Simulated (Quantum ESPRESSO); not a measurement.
# Calculated records

## NaF (Villiaumite): modes at Γ and the response to a field

It takes space group Fm-3m (No. 225, cubic). Conventional cell: a = 4.523 Å, b = 4.523 Å, c = 4.523 Å, α = 90.00°, β = 90.00°, γ = 90.00°. Nearest to Na lie 6 F at 2.26 Å. F has 6 Na at 2.26 Å nearest. Farther neighbours and most contacts between anions are not listed.

```
Na F
1.0
    -2.26143    0.00000    2.26143
     0.00000    2.26143    2.26143
    -2.26143    2.26143    0.00000
Na F
1 1
Direct
  0.00000 0.00000 0.00000
  0.50000 0.50000 0.50000
```

| Item | Value |
| --- | --- |
| method | DFT LDA, scalar-relativistic, plane waves, GBRV ultrasoft pseudopotentials |
| program | Quantum ESPRESSO 7.5 |
| settings of one run | cutoff 55 Ry, 8×8×8 k-mesh, fixed occupations, response threshold 1.00e-18, field response on, q point (0, 0, 0) |
| notes | These are harmonic frequencies at zero temperature: anharmonic shifts and linewidths and thermal expansion are left out. |
| space group after relaxation | Fm-3m |
| volume per atom | 11.6 Å³ |
| gap on the k-mesh | 6.34 eV |
| highest optical zone-centre mode (no LO-TO term) | 277.7 cm⁻¹ |
| highest mode moved by the LO-TO term | 427.7 cm⁻¹ |
| mean high-frequency dielectric constant | 1.93 |
| largest Born charge in size (third of the trace) | 1.00 e |
| mean static dielectric constant | 4.57 |
| imaginary optical modes at the zone centre (no q mesh in this session) | none |

At the LDA level the optical modes of NaF (Villiaumite) at the zone centre (no LO-TO term) lie at 278 cm⁻¹. Along the directions run, the highest mode that the macroscopic field moves lies at 428 cm⁻¹.

Measured cost of this study's runs, whether or not they are used above (LDA, NaF, 2 atoms), on shared hosts:

| program | run | k-mesh | cutoff | hardware | runs | wall time |
| --- | --- | --- | --- | --- | --- | --- |
| Quantum ESPRESSO's pw.x | SCF | 6×6×6 | 55 Ry | 4 MPI ranks of Arm Neoverse V1 | 1 | 1.9 s |
| Quantum ESPRESSO's pw.x | cell relaxation | 8×8×8 | 66 Ry | 4 MPI ranks of Arm Neoverse V1 | 1 | 17 s |
| Quantum ESPRESSO's pw.x | SCF | 8×8×8 | 55 Ry | 4 MPI ranks of Arm Neoverse V1 | 5 | 2.8 to 3 s each |
| Quantum ESPRESSO's ph.x | phonons by linear response | 8×8×8 | 55 Ry | 4 MPI ranks of Arm Neoverse V1 | 5 | 33 to 38 s each |
| Quantum ESPRESSO's dynmat.x | zone-centre modes, IR and Raman | 8×8×8 | 55 Ry | 1 thread of Arm Neoverse V1 | 2 | 0.45 s each |

Each time is that of one step. Some steps read the files of earlier runs, which need not all be listed here.

[Host names and launcher messages were left out of these logs when they were recorded.]

[Logs are printed without paths, hosts, clocks, repeated set-up lines and the standing remarks that a program may print on its own settings, such as how far it seeks lower states.]

[Hosts, paths, dates, database ids (printed as entryN), source tags and the programs' standing remarks are cut or masked in the printed files.]
